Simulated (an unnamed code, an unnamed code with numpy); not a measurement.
# MoSe2: doping and the phonons, part 3 of 3

Aim: how do added electrons or holes change the phonons of MoSe2? The cell was relaxed beforehand at this level; its volume lies 4.2 % under that of the starting entry.

unnamed code; DFT LDA, scalar-relativistic, plane waves, PAW.

So far. Step 9 (Ground state, charge 0 e/cell): At this level the gap is 0.79 eV on the k-mesh of the self-consistent run, which can miss the band edges. The relaxed cell has a = 3.253, c = 19.030 Å (conventional setting).

**14. Phonons, charge 0.18 e/cell**

input.yaml reads:

```yaml
crystal:
  lattice:
    - [1.6266056441, 0.9391213701, 6.3432311287]
    - [-1.6266056441, 0.9391213701, 6.3432311287]
    - [0.0, -1.8782422493, 6.3432312013]
  atoms:
    - { symbol: Mo, position: [0.6668466813, 0.6668466813, 0.6668466813] }
    - { symbol: Se, position: [0.2465075804, 0.2465075804, 0.2465075804] }
    - { symbol: Se, position: [0.4204127382, 0.4204127382, 0.4204127382] }
total_charge: 0.18
kpoints:
  mp_grid: { grid: [12, 12, 12] }
hamiltonian:
  xc: lda
scf:
  occupations: { method: fermi_dirac, width: 0.1 }
  n_extra_bands: 9
output:
  eigenvalues: true
phonons:
  method: dfpt
```

Run with:

```console
$ dft run input.yaml --threads 4 --pin off --max-ram 8192MiB --backend cpu --events-out ev --progress --plain --runs-dir out
```

Numbers of over 12 decimals in the logs are rounded to 6 here.

Output:

```text
[...]
Crystal: 3 atoms, lattice volume = 58.139 Å³
Basis set: ecut = 420 eV, 1173 PW (Γ), exchange–correlation on 90×90×90 points (8 copies of the dense FFT grid, shifted against one another)
Bands: 32, of which v1, the nominal top of the filled ones, is band 23 counted from 1 (22 counted from 0)
Symmetry: 6 space group operations
k-points: 476 of 1728 (irreducible under 2 space group operations, time reversal used)
[...]
k-point 2: bands = [... 19 lower, 10.6332, 10.6842, 11.5981, 12.1454, 14.4240, 15.1802, 15.2944, 15.8022, ... 5 higher]
  k-point 475: bands = [... 19 lower, 10.2126, 11.2823, 11.2823, 12.8696, 15.5053, 15.5053, 15.6006, 15.6006, ... 5 higher]
[...]
ASR residual: 5.466e-5 → 0.000e0 eV/Å²; symmetrization residual: 6.966e-5 eV/Å²
  ASR residual per site (eV/Å²): 2.57e-5 5.47e-5 4.48e-5
  Γ frequencies (cm⁻¹): 0.00 0.00 0.00 166.78 166.78 240.70 287.34 287.34 337.31
[...]
[key lines of the parts left out:]
SCF converged after 10 iterations
Free energy (F): -15613.824431 eV
Fermi energy:    12.395529 eV
```

Wall time 3.7 min (4 threads of Arm Neoverse V2, shared host); peak memory 2.4 GiB; 14 min of CPU time.

**15. Self-consistent run, charge 0.45 e/cell**

Changes to input.yaml since step 14:

```diff
@@ -9,3 +9,3 @@
     - { symbol: Se, position: [0.4204127382, 0.4204127382, 0.4204127382] }
-total_charge: 0.18
+total_charge: 0.45
 kpoints:
@@ -18,4 +18,5 @@
 output:
+  forces: true
+  stress: true
   eigenvalues: true
-phonons:
-  method: dfpt
+  populations: true
```

Output:

```text
[...]
Crystal: 3 atoms, lattice volume = 58.139 Å³
Basis set: ecut = 420 eV, 1173 PW (Γ), FFT grids on a1−a3, a2−a3, a3
Bands: 32, of which v1, the nominal top of the filled ones, is band 23 counted from 1 (22 counted from 0)
Symmetry: 6 space group operations
[...]
k-points: 189 of 1728 (time reversal used)
[...]
k-point 2: bands = [... 19 lower, 10.5669, 10.6357, 11.5605, 12.1482, 14.3984, 15.1444, 15.2571, 15.7725, ... 5 higher]
  k-point 188: bands = [... 19 lower, 10.1403, 11.2251, 11.2251, 12.8224, 15.4803, 15.4803, 15.5726, 15.5726, ... 5 higher]
--- Löwdin populations: 3 sites ---
  site symbol       q [e]
     0     Mo     13.6603
     1     Se     15.8682
     2     Se     15.8619
  spilling = 0.003502 (of n_electrons = 45.550000)
[key lines of the parts left out:]
SCF converged after 8 iterations
Free energy (F): -15617.133544 eV
Fermi energy:    12.137878 eV
P = ⅓ Tr σ = 1.2481 GPa (12.481 kbar)
```

The job ended after 7.9 s (4 threads; peak memory 0.54 GiB; 30 s of CPU time).

**16. Phonons, charge 0.45 e/cell**

Changes to input.yaml since step 15:

```diff
@@ -18,5 +18,4 @@
 output:
-  forces: true
-  stress: true
   eigenvalues: true
-  populations: true
+phonons:
+  method: dfpt
```

Output:

```text
[...]
Crystal: 3 atoms, lattice volume = 58.139 Å³
Basis set: ecut = 420 eV, 1173 PW (Γ), exchange–correlation on 90×90×90 points (8 copies of the dense FFT grid, shifted against one another)
Bands: 32, of which v1, the nominal top of the filled ones, is band 23 counted from 1 (22 counted from 0)
Symmetry: 6 space group operations
k-points: 476 of 1728 (irreducible under 2 space group operations, time reversal used)
[...]
k-point 2: bands = [... 19 lower, 10.5669, 10.6357, 11.5605, 12.1482, 14.3984, 15.1444, 15.2571, 15.7725, ... 5 higher]
  k-point 475: bands = [... 19 lower, 10.1403, 11.2251, 11.2251, 12.8223, 15.4803, 15.4803, 15.5726, 15.5726, ... 5 higher]
[...]
ASR residual: 6.051e-5 → 0.000e0 eV/Å²; symmetrization residual: 6.774e-5 eV/Å²
  ASR residual per site (eV/Å²): 4.81e-5 5.33e-5 6.05e-5
  Γ frequencies (cm⁻¹): 0.00 0.00 0.00 158.70 158.70 238.21 276.61 276.61 320.44
[...]
[key lines of the parts left out:]
SCF converged after 10 iterations
Free energy (F): -15617.133545 eV
Fermi energy:    12.137879 eV
```

Wall time 3.7 min (4 threads); peak memory 2.4 GiB; 14 min of CPU time.

**17. The series**

This step: DFT LDA, scalar-relativistic, plane waves, PAW (unnamed code with numpy post-processing).

At the cell of the ground state; adiabatic phonons, no LO-TO term. Series, by row:

```tsv
cell charge x on a uniform background (positive: holes) (e/cell)	carriers (cm^-3)	pressure change (GPa)	gap between the band sets (eV)	Fermi level - valence top (eV)	largest force component (eV/Å)	highest Γ mode (cm⁻¹)	lowest optical Γ mode (cm⁻¹)	lowest mode off Γ (cm⁻¹)
-0.45	7.74e21	0.116	0.7367	1.21	0.3937	304.4	169	-
-0.18	3.10e21	-0.036	0.7687	1.004	0.1835	334.2	171.3	-
-0.06	1.03e21	-0.03	0.7814	0.826	0.0678	346.9	171.9	-
0	0	0	0.787	-	3.00e-4	353	172.1	-
0.06	1.03e21	0.067	0.8029	-0.2669	0.0299	347.2	170.4	-
0.18	3.10e21	0.369	0.8196	-0.4741	0.027	337.3	166.8	-
0.45	7.74e21	1.248	0.8424	-0.6845	0.0939	320.4	158.7	-
```

Frequency against cell charge x on a uniform background (positive: holes):

```tsv
cell charge x on a uniform background (positive: holes) (e/cell)	highest Γ mode (cm⁻¹)	lowest optical Γ mode (cm⁻¹)
-0.450	304	169
-0.180	334	171
-0.060	347	172
0.000	353	172
0.060	347	170
0.180	337	167
0.450	320	159
```

**18. Outcome**

```json
{"cell charge x on a uniform background (positive: holes) (e/cell), first and last": "-0.45 and 0.45", "pressure change (GPa), first and last": "0.116 and 1.248", "gap between the band sets (eV), first and last": "0.7367 and 0.8424", "Fermi level - valence top (eV), first and last": "1.210 and -0.6845", "largest force component (eV/Å), first and last": "0.3937 and 0.0939", "highest Γ mode (cm⁻¹), first and last": "304.4 and 320.4", "lowest optical Γ mode (cm⁻¹), first and last": "169 and 158.7"}
```

In words: With electrons at 7.7e21 cm⁻³ the highest zone-centre frequency falls by 13.8 %. With holes at 7.7e21 cm⁻³ the highest zone-centre frequency falls by 9.2 %. The highest zone-centre frequency goes from 353 to 320 cm⁻¹ at the last point. Frequencies are ranked by size, not followed by pattern, so where modes cross a single mode can soften far more than these figures show. In the members of the series only the zone centre was solved for the phonons. The ions stay at the places of the neutral crystal. The added charge is neutralised by a uniform background, so no dopant atoms are present, and the pressure of such a cell depends on that convention. Spin–orbit coupling is left out, which can shift and split bands of the heavier elements. If the crystal is layered, the relaxed spacing and all that follows from it lack the dispersion forces that bind the layers.

[Launcher and loader lines and one remark on files are left out of these logs.]

[Logs are printed without paths, hosts, clocks, repeated set-up lines and the standing remarks that a program may print on its own settings, such as how far it seeks lower states.]

[Hosts, paths, dates, database ids (printed as entryN), source tags and the programs' standing remarks are cut or masked in the printed files.]
